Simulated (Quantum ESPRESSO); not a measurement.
# How the Hubbard U moves the magnetism of GdS, part 2 of 2

How much do the magnetic results of GdS hang on the Hubbard U?

Quantum ESPRESSO 7.5; PBE; plane waves with SSSP 1.3 efficiency PBE potentials, no spin-orbit coupling (settings of the first rung).

So far, largest spin moment in the atom's sphere (μB): step 2 (rung 1, start ferro +) 6.81; step 7 (rung 3, start antiferro q=(0,0,1/2) +-) 7.02; step 8 (rung 4, start ferro +) 7.00; step 9 (rung 4, start antiferro q=(0,0,1/2) +-) 7.06; step 10 (rung 5, start ferro +) 7.01.

### 11. Rung 5, start antiferro q=(0,0,1/2) +-

pw.in

```
&CONTROL
  calculation = 'scf'
  prefix = 'pwscf'
  outdir = './tmp'
  pseudo_dir = './pseudo'
  disk_io = 'nowf'
/
&SYSTEM
  ibrav = 0
  celldm(1) = 8
  nat = 4
  ntyp = 3
  ecutwfc = 50
  ecutrho = 400
  nbnd = 33
  occupations = 'smearing'
  smearing = 'fd'
  degauss = 0.00367493
  nspin = 2
  starting_magnetization(1) = 0.3889
  starting_magnetization(2) = -0.3889
  starting_magnetization(3) = 0
/
&ELECTRONS
  conv_thr = 8d-09
  electron_maxstep = 150
  mixing_beta = 0.3
/
ATOMIC_SPECIES
Gd1   157.2500 Gd.paw.z_18.atompaw.wentzcovitch.v1.2.upf
Gd2   157.2500 Gd.paw.z_18.atompaw.wentzcovitch.v1.2.upf
S      32.0600 s_pbe_v1.4.uspp.F.UPF
CELL_PARAMETERS alat
   0.0000000000000    0.6603644154313    0.6603644154313
   0.6603644154313    0.0000000000000    0.6603644154313
   1.3207288308625    1.3207288308625    0.0000000000000
ATOMIC_POSITIONS crystal
Gd1     0.0000000000    0.0000000000    0.0000000000
Gd2     0.0000000000    0.0000000000    0.5000000000
S       0.5000000000    0.5000000000    0.2500000000
S       0.5000000000    0.5000000000    0.7500000000
K_POINTS automatic
6 6 3 0 0 0
HUBBARD {atomic}
U Gd1-4f 6.0000
U Gd2-4f 6.0000
```

The run is started by

```sh
OMP_NUM_THREADS=1 mpirun -n 2 pw.x -nk 2 -in pw.in > pw.out
```

Elapsed: 1.9 min, on 2 MPI ranks of Arm Neoverse V2, shared host; peak memory 1 GiB; 3.8 min of CPU time.

This step gave:

```
magnetization  : 0 μB
final state    : antiferromagnetic
largest moment : 7.077 μB
```

### 12. Rung 6, start ferro +

pw.in

```
&CONTROL
  calculation = 'scf'
  prefix = 'pwscf'
  outdir = './tmp'
  pseudo_dir = './pseudo'
  disk_io = 'nowf'
/
&SYSTEM
  ibrav = 0
  celldm(1) = 8
  nat = 2
  ntyp = 2
  ecutwfc = 50
  ecutrho = 400
  nbnd = 22
  occupations = 'smearing'
  smearing = 'fd'
  degauss = 0.00367493
  nspin = 2
  starting_magnetization(1) = 0.3889
  starting_magnetization(2) = 0
/
&ELECTRONS
  conv_thr = 4d-09
  electron_maxstep = 150
  mixing_beta = 0.3
/
ATOMIC_SPECIES
Gd    157.2500 Gd.paw.z_18.atompaw.wentzcovitch.v1.2.upf
S      32.0600 s_pbe_v1.4.uspp.F.UPF
CELL_PARAMETERS alat
   0.0000000000000    0.6603644154313    0.6603644154313
   0.6603644154313    0.0000000000000    0.6603644154313
   0.6603644154313    0.6603644154313    0.0000000000000
ATOMIC_POSITIONS crystal
Gd      0.0000000000    0.0000000000    0.0000000000
S       0.5000000000    0.5000000000    0.5000000000
K_POINTS automatic
6 6 6 0 0 0
HUBBARD {atomic}
U Gd-4f 7.5000
```

The job ended after 34 s (2 MPI ranks; peak memory 0.46 GiB; 68 s of CPU time).

Numbers from this step:

* magnetization: 7.086 μB
* final state: ferromagnetic
* largest moment: 7.019 μB

### 13. Rung 6, start antiferro q=(0,0,1/2) +-

pw.in

```
&CONTROL
  calculation = 'scf'
  prefix = 'pwscf'
  outdir = './tmp'
  pseudo_dir = './pseudo'
  disk_io = 'nowf'
/
&SYSTEM
  ibrav = 0
  celldm(1) = 8
  nat = 4
  ntyp = 3
  ecutwfc = 50
  ecutrho = 400
  nbnd = 33
  occupations = 'smearing'
  smearing = 'fd'
  degauss = 0.00367493
  nspin = 2
  starting_magnetization(1) = 0.3889
  starting_magnetization(2) = -0.3889
  starting_magnetization(3) = 0
/
&ELECTRONS
  conv_thr = 8d-09
  electron_maxstep = 150
  mixing_beta = 0.3
/
ATOMIC_SPECIES
Gd1   157.2500 Gd.paw.z_18.atompaw.wentzcovitch.v1.2.upf
Gd2   157.2500 Gd.paw.z_18.atompaw.wentzcovitch.v1.2.upf
S      32.0600 s_pbe_v1.4.uspp.F.UPF
CELL_PARAMETERS alat
   0.0000000000000    0.6603644154313    0.6603644154313
   0.6603644154313    0.0000000000000    0.6603644154313
   1.3207288308625    1.3207288308625    0.0000000000000
ATOMIC_POSITIONS crystal
Gd1     0.0000000000    0.0000000000    0.0000000000
Gd2     0.0000000000    0.0000000000    0.5000000000
S       0.5000000000    0.5000000000    0.2500000000
S       0.5000000000    0.5000000000    0.7500000000
K_POINTS automatic
6 6 3 0 0 0
HUBBARD {atomic}
U Gd1-4f 7.5000
U Gd2-4f 7.5000
```

Elapsed: 2.1 min, on 2 MPI ranks; peak memory 1 GiB; 4.1 min of CPU time.

Read from the output:

| Quantity | Value |
| --- | --- |
| magnetization | 0 μB |
| final state | antiferromagnetic |
| largest moment | 7.087 μB |

### 14. An input with a fault

As a test, an input with a fault in it is run.

pw.in

```
&CONTROL
  calculation = 'scf'
  prefix = 'pwscf'
  outdir = './tmp'
  pseudo_dir = './pseudo'
  disk_io = 'nowf'
/
&SYSTEM
  ibrav = 0
  nat = 2
  ntyp = 2
  ecutwfc = 50
  ecutrho = 400
  nbnd = 22
  occupations = 'smearing'
  smearing = 'fd'
  degauss = 0.00367493
  nspin = 2
  starting_magnetization(1) = 0.3889
  starting_magnetization(2) = 0
/
&ELECTRONS
  conv_thr = 4d-09
  electron_maxstep = 75
  mixing_beta = 0.3
/
ATOMIC_SPECIES
Gd    157.2500 Gd.paw.z_18.atompaw.wentzcovitch.v1.2.upf
S      32.0600 s_pbe_v1.4.uspp.F.UPF
CELL_PARAMETERS bohr
   0.0000000000    2.7955983963    2.7955983963
   2.7955983963    0.0000000000    2.7955983963
   2.7955983963    2.7955983963    0.0000000000
ATOMIC_POSITIONS crystal
Gd      0.0000000000    0.0000000000    0.0000000000
S       0.5000000000    0.5000000000    0.5000000000
K_POINTS automatic
6 6 6 0 0 0
HUBBARD {atomic}
U Gd-4f 6.0000
```

Run time: 90 s. Hardware: 2 MPI ranks; peak memory 0.24 GiB.

Residual by cycle:

cycle, log10 residual and a bar from the least value:
```
        1        0.6 ##############################
        8       -0.2 #######################
       14        0.3 ###########################
       21       -1.1 ################
       28       -1.2 ###############
       35       -1.2 ###############
       41       -1.2 ###############
       48       -2.5 ####
       55       -2.9 
       62       -2.7 ##
       68       -2.8 #
       75       -2.8 ##
```

After 75 cycles the residual stands at 0.0018, against 0.068 at cycle 38 and a least value of 6.0e-4. The cap of 75 cycles in the input ended the loop.

The fault put into the input: cell vectors in angstrom declared as bohr.

### 15. The rungs together

Ladder, by row:

| rung | U | state from the first start | state from the second start | second less first (meV a seeded atom) | moment, first (μB) | moment, second (μB) | CPU time (s) |
| --- | --- | --- | --- | --- | --- | --- | --- |
| 1 | none | ferromagnetic | antiferromagnetic | -37.38 | 6.812 | 6.854 | 496.8 |
| 2 | Gd f U 1.5 Dudarev atomic | ferromagnetic | antiferromagnetic | -34.34 | 6.9 | 6.958 | 479.1 |
| 3 | Gd f U 3.0 Dudarev atomic | ferromagnetic | antiferromagnetic | -32.89 | 6.969 | 7.024 | 366.7 |
| 4 | Gd f U 4.5 Dudarev atomic | ferromagnetic | antiferromagnetic | -30.75 | 6.999 | 7.059 | 318.6 |
| 5 | Gd f U 6.0 Dudarev atomic | ferromagnetic | antiferromagnetic | -29.84 | 7.012 | 7.077 | 293.4 |
| 6 | Gd f U 7.5 Dudarev atomic | ferromagnetic | antiferromagnetic | -29.46 | 7.019 | 7.087 | 314.6 |

### 16. What came out

| Item | Value |
| --- | --- |
| range of the largest moment, first start | 6.81 to 7.02 μB; second start 6.85 to 7.09 μB |
| range of CPU time | 4.9 min to 8.3 min |
| range of the energy difference | -37.4 to -29.5 meV a seeded atom |

In the first start the moment grows with U. The size of the difference goes from 37.4 to 29.5 meV as U grows. The 4f shell is half filled, so the spin-only picture is fair.

[Logs and program files are shortened in this print: banners, set-up blocks, solver, clock and traceback lines can be left out without a mark of their own.]

[Logs are printed without paths, hosts, clocks, repeated set-up lines and the standing remarks that a program may print on its own settings, such as how far it seeks lower states.]

[Hosts, paths, dates, database ids (printed as entryN), source tags and the programs' standing remarks are cut or masked in the printed files.]

[Where a cell is said to come from a database of computed structures, the database is the Materials Project.]
